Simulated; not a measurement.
G0W0 rungs for CsSnBr3 (Pm-3m).

```
Cs Sn Br
1.0
     5.79560    0.00000    0.00000
     0.00000    5.79560    0.00000
     0.00000    0.00000    5.79560
Cs Sn Br
1 1 3
Direct
  0.00000 0.00000 0.00000
  0.50000 0.50000 0.50000
  0.50000 0.00000 0.50000
  0.50000 0.50000 0.00000
  0.00000 0.50000 0.50000
```

Geometry: measured lattice cell, ions relaxed with PBE; the structure entry is the Materials Project's. The runs that relaxed it are not among those shown. Spin-orbit coupling is left out unless a run names it. PAW set soft_2, made with PBE.

Runs so far (start PBE, default PAW files, 4×4×4 mesh). Times are wall times on 1 × NVIDIA H100 80GB HBM3 (shared by 6 runs) with 3 threads of AMD EPYC 7R13 (Zen 3), shared host, good to a factor of about two.

| bands summed | cutoff (eV) | gap on the mesh (eV) | time |
| --- | --- | --- | --- |
| 182 | 51 | 0.616 | 14 s |
| 477 | 102 | 0.828 | 24 s |

**Question.** What should the next rung give, with 1001 bands and screening to 170 eV, and where is the limit?

The error falls about as one over the bands when the cutoff rises with them. A line through the two highest rungs given predicts 0.896 eV; the run gave 0.944 eV, a miss of 0.048 eV, so the law fails here: the steps don't follow it yet. The two highest rungs put the limit near 1.049 eV, the pair below near 0.958 eV; neither can be trusted until a further rung is run.

Gaps are over the mesh's points; an edge off the mesh would be missed. Limits: not at the basis limit; mesh may overstate the screening; no spin-orbit coupling; coarse k mesh.

[Paths, hosts, dates, memory and timing lines, banners, echoed tables and standing remarks are left out of the program output.]

[Logs are printed without paths, hosts, clocks, repeated set-up lines and the standing remarks that a program may print on its own settings, such as how far it seeks lower states.]

[Runs of the session that timed out or met a known fault of the program may be left out.]

[Cells called generated may have been cut or substituted from an entry of the Crystallography Open Database or the Materials Project.]

[Hosts, paths, dates, database ids (printed as entryN), source tags and the programs' standing remarks are cut or masked in the printed files.]
